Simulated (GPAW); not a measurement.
# Bands by layer and vacuum level of bilayer T-SnO2

Aim: the bands that angle-resolved photoemission would see on bilayer T-SnO2, and the vacuum level. Spin–orbit coupling is left out of the bands unless a step names it.

Program: GPAW 26.7.0. Level of theory: DFT, LDA, PAW datasets of GPAW, plane waves, scalar-relativistic. Results are calculated unless marked as measured.

## 1. Starting point

The structure is hexagonal, space group P6_3/mmc (No. 194). The conventional cell has a = 3.231 Å, b = 3.231 Å, c = 10.791 Å, α = 90.00°, β = 90.00°, γ = 120.00°. Sn has 6 O at 2.12 Å nearest. O has 3 Sn at 2.12 Å nearest. Farther neighbours and most contacts between anions are not listed.

As a file:

```cif
data_structure
_symmetry_space_group_name_H-M 'P6_3/mmc'
_symmetry_Int_Tables_number 194
_cell_length_a 3.2306
_cell_length_b 3.2306
_cell_length_c 10.7906
_cell_angle_alpha 90.000
_cell_angle_beta 90.000
_cell_angle_gamma 120.000
_cell_volume 97.53
loop_
_atom_site_label
_atom_site_type_symbol
_atom_site_symmetry_multiplicity
_atom_site_Wyckoff_symbol
_atom_site_fract_x
_atom_site_fract_y
_atom_site_fract_z
_atom_site_occupancy
Sn1 Sn 2 a 0.00000 0.00000 0.00000 1
O1 O 4 f 0.33333 0.66667 0.90586 1
```

## 2. The crystal that the slab is cut from

The crystal itself, as given and without relaxation, is the reference for what the surface changes.

The input, run.py:

```python
import json
import numpy as np
from ase import Atoms
from ase.parallel import paropen
from gpaw import GPAW, PW, FermiDirac, Mixer, MixerDif, setup_paths

atoms = Atoms(['Sn', 'Sn', 'O', 'O', 'O', 'O'],
              cell=[[3.230576, 0.0, 0.0], [-1.615288, 2.797761, 0.0], [0.0, 0.0, 10.790562]],
              scaled_positions=[[0.0, 0.0, 0.0], [0.0, 0.0, 0.5], [0.333333, 0.666667, 0.905862], [0.333333, 0.666667, 0.594138], [0.666667, 0.333333, 0.094138], [0.666667, 0.333333, 0.405862]],
              pbc=(True, True, True))
params = dict(mode=PW(500),
              xc='LDA',
              kpts={'size': (12, 12, 4), 'gamma': True},
              occupations=FermiDirac(0.02),
              nbands=-12,
              maxiter=200,
              txt='gs.txt')
atoms.calc = calc = GPAW(**params)
atoms.get_potential_energy()
ef = calc.get_fermi_level()
nk, ns = len(calc.get_ibz_k_points()), calc.get_number_of_spins()
out = dict(free=atoms.get_potential_energy(force_consistent=True), ef=ef, nel=calc.get_number_of_electrons(), cell=atoms.cell[:], frac=atoms.get_scaled_positions(wrap=False),
           eig=[[calc.get_eigenvalues(k, s) for k in range(nk)] for s in range(ns)], forces=atoms.get_forces(apply_constraint=False))
out['site_potential'] = calc.get_atomic_electrostatic_potentials()
dense = calc.fixed_density(kpts={'size': (12, 12, 4), 'gamma': True}, txt='dos.txt')
out['eig_dense'] = [[dense.get_eigenvalues(k, s) for k in range(len(dense.get_ibz_k_points()))] for s in range(ns)]
dos = dense.dos(shift_fermi_level=False)
e = ef + np.arange(-30, 12, 0.05)
out['e'], out['dos'] = e - ef, dos.raw_dos(e, width=0.1)
with paropen('out.json', 'w') as f:
    json.dump(out, f, default=lambda a: a.tolist())
```

Run with:

```bash
OMP_NUM_THREADS=1 mpirun -n 4 gpaw python run.py > run.log
```

Numbers of over 12 decimals in the logs are rounded to 6 here.

Output:

```text
__  _  _
 | _ |_)|_||  |
 |__||  | ||/\| - 26.7.0

units:  Angstrom and eV
cores:  4
OpenMP: True

Versions:

Paths:

Git-hashes:

OMP_NUM_THREADS: 1

Environment variables:
  GPAW_CPUPY:          False
  GPAW_DEBUG:          False
  GPAW_MPI_BACKEND:    cgpaw
  GPAW_MPI_OPTIONS:    None
  GPAW_NO_C_EXTENSION: False
  GPAW_NO_GPU_MPI:     False
  GPAW_TRACE:          False
  GPAW_USE_GPUS:       False

Input parameters:
  mode=PW(ecut=500.0),
  kpts=MonkhorstPack(size=(12, 12, 4), gamma=True),
  maxiter=200,
  nbands=-12,
  occupations=Occupations(name='fermi-dirac', width=0.02, fixmagmom=False),
  xc=XC(name='LDA')

Diagonalizing LCAO Hamiltonian
Converting LCAO to pw mode

         O

         O

       Sn   O

            O

       Sn

Atoms  # Å, Bohr magnetons
|   | symbol |         x |        y |        z |    initial magnetic moments |
|---|--------|-----------|----------|----------|-----------------------------|
| 0 |     Sn |  0.000000 | 0.000000 | 0.000000 | ( 0.0000,  0.0000,  0.0000) |
| 1 |     Sn |  0.000000 | 0.000000 | 5.395281 | ( 0.0000,  0.0000,  0.0000) |
| 2 |      O | -0.000002 | 1.865175 | 9.774760 | ( 0.0000,  0.0000,  0.0000) |
| 3 |      O | -0.000002 | 1.865175 | 6.411083 | ( 0.0000,  0.0000,  0.0000) |
| 4 |      O |  1.615290 | 0.932586 | 1.015802 | ( 0.0000,  0.0000,  0.0000) |
| 5 |      O |  1.615290 | 0.932586 | 4.379479 | ( 0.0000,  0.0000,  0.0000) |

Unit cell  # Å
| periodic |         x |        y |         z |   lengths |     angles |
|----------|-----------|----------|-----------|-----------|------------|
|      yes |  3.230576 | 0.000000 |  0.000000 |  3.230576 |  90.000000 |
|      yes | -1.615288 | 2.797761 |  0.000000 |  3.230576 |  90.000000 |
|      yes |  0.000000 | 0.000000 | 10.790562 | 10.790562 | 119.999999 |

Number of symmetries: 2
Symmetry operations  # r_c * U_cc + t_c -> r_c
|   | kind |            matrix            |
|---|------|------------------------------|
| 0 |  E   |  1, 0, 0,  0, 1, 0,  0, 0, 1 |
| 1 |  i   | -1, 0, 0,  0,-1, 0,  0, 0,-1 |

BZ-sampling:
  Number of BZ points: 576
  Number of IBZ points: 292

  Monkhorst-Pack size: [12, 12, 4]
  Monkhorst-Pack shift: [0.041667, 0.041667, 0.125]

K-points  # in reciprocal-cell coordinates
|     |                                coordinates |     weight |
|-----|--------------------------------------------|------------|
|   0 | ( -0.00000000,  -0.00000000,   0.00000000) | 0.00173611 |
|   1 | ( -0.00000000,  -0.00000000,   0.25000000) | 0.00347222 |
|   2 | ( -0.00000000,  -0.00000000,   0.50000000) | 0.00173611 |
|   3 | ( -0.00000000,   0.08333333,  -0.25000000) | 0.00347222 |
|   4 | ( -0.00000000,   0.08333333,   0.00000000) | 0.00347222 |
|   5 | ( -0.00000000,   0.08333333,   0.25000000) | 0.00347222 |
|   6 | ( -0.00000000,   0.08333333,   0.50000000) | 0.00347222 |
|   7 | ( -0.00000000,   0.16666667,  -0.25000000) | 0.00347222 |
|   8 | ( -0.00000000,   0.16666667,   0.00000000) | 0.00347222 |
|   9 | ( -0.00000000,   0.16666667,   0.25000000) | 0.00347222 |
| ... |                                            |            |
| 291 | (  0.50000000,   0.50000000,   0.50000000) | 0.00173611 |

Plane wave coefficients: 2514
Cutoff: 500.0 eV

Spin-components: 1 (collinear spins)
Bands:           38
Projectors:      32
Spin-degeneracy: 2
Datatype:        complex128

  Storage: CPU
  Wave functions: 434_075_520 bytes (108_518_880 per core)
  Projectors: 296_999_040 bytes (74_249_760 per core)

Parallelization:
  kpt:    4
  domain: 1
  band:   1

Density:
  Valence electrons: 52.0
  Components: 1
  Grid points: [18 18 56]
  Charge: 0.0  # |e|

Potential:
  Grid points: [18 18 56]

species:
  Sn:
    name:    Tin
    Z:       50.0
    valence: 14
    core:    36
    charge:  0.0  # [|e|]
    file:    Sn.LDA.gz
    compensation charges:
      type: gauss
      rc: 0.38  # [Å]
      lmax: 2
    cutoffs:
      filter: 2.23  # [Å]
      core: 2.35  # [Å]
    projectors
    | kind |    occ | energy [eV] | rcut [Å] |
    |------|--------|-------------|----------|
    |   5s |  2.000 |     -10.799 |    1.201 |
    |   5p |  2.000 |      -3.869 |    1.270 |
    |   4d | 10.000 |     -25.910 |    1.185 |
    |    s |        |      16.413 |    1.201 |
    |    p |        |      23.342 |    1.270 |
    |    d |        |       1.302 |    1.185 |

    Using partial waves for Sn as LCAO basis

  O:
    name:    Oxygen
    Z:       8.0
    valence: 6
    core:    2
    charge:  0.0  # [|e|]
    file:    O.LDA.gz
    compensation charges:
      type: gauss
      rc: 0.21  # [Å]
      lmax: 2
    cutoffs:
      filter: 1.17  # [Å]
      core: 0.83  # [Å]
    projectors
    | kind |    occ | energy [eV] | rcut [Å] |
    |------|--------|-------------|----------|
    |   2s |  2.000 |     -23.752 |    0.688 |
    |   2p |  4.000 |      -9.195 |    0.598 |
    |    s |        |       3.459 |    0.688 |
    |    p |        |      18.016 |    0.598 |
    |    d |        |       0.000 |    0.619 |

    Using partial waves for O as LCAO basis

Reference energy: -343842.805895  # eV

eigensolver:
  PPCG
  Converge bands: occupied
  niter=2

density mixing:
  MSR1-Mixer
  Pratt-step length: 0.05
  Maximum mixing coefficient: 0.75
  Old densities: 10
  SVD Regularization: 0.005
  Good broyden scale: 1.0
  Trust region scale: 1.0
  Backstep threshold: 4.0
  History deletion threshold: 6.0
  Fourier metric: weight=20.0, sigma=0.015

occupation numbers:
  Fermi-Dirac:
    width: 0.0200  # eV

poisson solver:
  ecut: 4000.0  # eV

xc functional:
  name: None

Initialization done in: 7.694 s

convergence criteria:
- Maximum [total energy] change in last 3 cyles: 0.0005 eV / valence electron
- Maximum integral of absolute [dens]ity change: 0.0001 electrons / valence electron
- Maximum integral of absolute [eigenst]ate change: 4e-08 eV^2 / valence electron
maximum number of iterations: 200

SCF iterations
|iter     |     time |      energy | eigst |  dens |
|---------|----------|-------------|-------|-------|
|iter:   1|       0s |  -45.646236 | +0.31 |       |
|iter:   2|       9s |  -44.293988 | -1.32 | -0.90 |
|iter:   3|      18s |  -40.675390 | -0.74 | -0.96 |
|iter:   4|      28s |  -40.587382 | -2.68 | -1.48 |
|iter:   5|      37s |  -40.568619 | -3.42 | -1.80 |
|iter:   6|      46s |  -40.568736c| -4.84 | -2.89 |
|iter:   7|      55s |  -40.568763c| -5.82 | -3.32 |
|iter:   8|      65s |  -40.568763c| -6.68 | -4.00c|
|iter:   9|      74s |  -40.568763c| -7.70c| -4.48c|

Converged in 9 steps
SCF loop duration: 83.346 s (9.261 s/step)
Energy contributions relative to reference atoms: (reference = -343842.805895)

Energy contributions:
  Kinetic:          35.872481
  Coulomb:         -31.579561
  Zero:             -0.488712
  External:          0.000000
  Xc:              -44.372972
  Entropy:          -0.000000
  Spinorbit:         0.000000
  ----------------------------
  Free energy:     -40.568763
  Extrapolated:    -40.568763

dipole moment: (-10.690380, -18.516282, -35.707288)  # |e|*Ang

Fermi level: 2.894
Eigenvalues  # (at kpt = [-0.000, -0.000, 0.000])
| band index |      eig [eV] | occ [0-2] |
|------------|---------------|-----------|
|          0 |       -18.195 |     2.000 |
|        ... |               |           |
|         18 |         0.366 |     2.000 |
|         19 |         0.366 |     2.000 |
|         20 |         0.644 |     2.000 |
|         21 |         0.808 |     2.000 |
|         22 |         0.808 |     2.000 |
|         23 |         0.830 |     2.000 |
|         24 |         0.830 |     2.000 |
|         25 |         1.282 |     2.000 |
|         26 |         3.646 |     0.000 |
|         27 |         4.386 |     0.000 |
|         28 |         6.906 |     0.000 |
|         29 |         7.266 |     0.000 |
|         30 |        11.479 |     0.000 |
|         31 |        11.679 |     0.000 |
|         32 |        12.507 |     0.000 |
|         33 |        12.507 |     0.000 |
|        ... |               |           |
|         37 |        18.744 |     0.000 |

Gap: 1.946 eV
Transition (v -> c):
  (s=0, k=167, n=25, [0.25, 0.50, 0.00]) -> (s=0, k=0, n=26, [-0.00, -0.00, 0.00])
Direct/indirect transitions are different
Direct gap: 2.364 eV
Transition at: (s=0, k=0, n=25, [-0.00, -0.00, 0.00])

Forces  # eV/Ang
|        x |        y |        z |
|----------|----------|----------|
|  0.00000 |  0.00000 |  0.00000 |  # Sn   0
|  0.00000 |  0.00000 |  0.00000 |  # Sn   1
|  0.00001 |  0.00000 |  0.81650 |  # O    2
|  0.00001 | -0.00001 | -0.81627 |  # O    3
| -0.00001 | -0.00000 | -0.81650 |  # O    4
| -0.00001 |  0.00001 |  0.81627 |  # O    5

Force computation time: 0.759  # s

timing:  # [seconds]
  Total:  156.754  # ━━━━━━━━━━━━━━━━━━━━━━━━━━━━━━━━━━━━━━━━━━━━━━━━━━━━━━━━
  Init:     7.212  # ━━╸
  SCF:     83.346  # ━━━━━━━━━━━━━━━━━━━━━━━━━━━━━━
  Forces:   0.759  # ╸

Max RSS: 547.957  # MiB
```

Elapsed: 2.7 min, on 4 MPI ranks of AMD EPYC 7R32 (Zen 2), shared host.

This step gave:

```
free energy       : -40.57 eV
Fermi energy      : 2.894 eV
gap on the k-mesh : 1.946 eV
```

The DOS has structure finer than the step of the table below, so its rows give means over 0.5 eV, whole bins alone (the curve runs from -21.7 to 7.99 eV). Peaks (eV: height): -19.51: 43.4, -14.91: 8.29, -0.61: 12.4.

DOS against E, zero at the valence-band maximum; means over each step:

E (eV), DOS (states/eV/cell) and a bar:
```
    -21.0        0.0 
    -20.5        4.0 ####
    -20.0        9.0 ##########
    -19.5       26.7 ##############################
    -19.0        0.2 
    -18.5        0.0 
    -18.0        0.1 
    -17.5        1.7 ##
    -17.0        2.0 ##
    -16.5        2.7 ###
    -16.0        1.7 ##
    -15.5        1.9 ##
    -15.0        5.5 ######
    -14.5        0.3 
    -14.0        0.0 
    -13.5        0.0 
    -13.0        0.0 
    -12.5        0.0 
    -12.0        0.0 
    -11.5        0.0 
    -11.0        0.0 
    -10.5        0.0 
    -10.0        0.0 
     -9.5        0.0 
     -9.0        0.0 
     -8.5        0.0 
     -8.0        0.0 
     -7.5        0.0 
     -7.0        0.0 
     -6.5        2.9 ###
     -6.0        1.9 ##
     -5.5        1.1 #
     -5.0        0.8 #
     -4.5        1.2 #
     -4.0        4.6 #####
     -3.5        3.4 ####
     -3.0        3.9 ####
     -2.5        3.0 ###
     -2.0        2.7 ###
     -1.5        5.2 ######
     -1.0        3.6 ####
     -0.5        9.5 ###########
      0.0        4.2 #####
      0.5        0.0 
      1.0        0.0 
      1.5        0.0 
      2.0        0.0 
      2.5        0.2 
      3.0        0.4 
      3.5        0.4 #
      4.0        0.8 #
      4.5        1.2 #
      5.0        2.8 ###
      5.5        2.2 ##
      6.0        0.8 #
      6.5        1.1 #
      7.0        2.1 ##
      7.5        1.8 ##
```

(Continued in part 2 of 4.)

[Logs are printed without paths, hosts, clocks, repeated set-up lines and the standing remarks that a program may print on its own settings, such as how far it seeks lower states.]

[Hosts, paths, dates, database ids (printed as entryN), source tags and the programs' standing remarks are cut or masked in the printed files.]

[Maps of the electrostatic potential energy from the unnamed code leave out the sawtooth potential of an applied field or a dipole correction, so their vacuum need not be flat; work functions include it.]
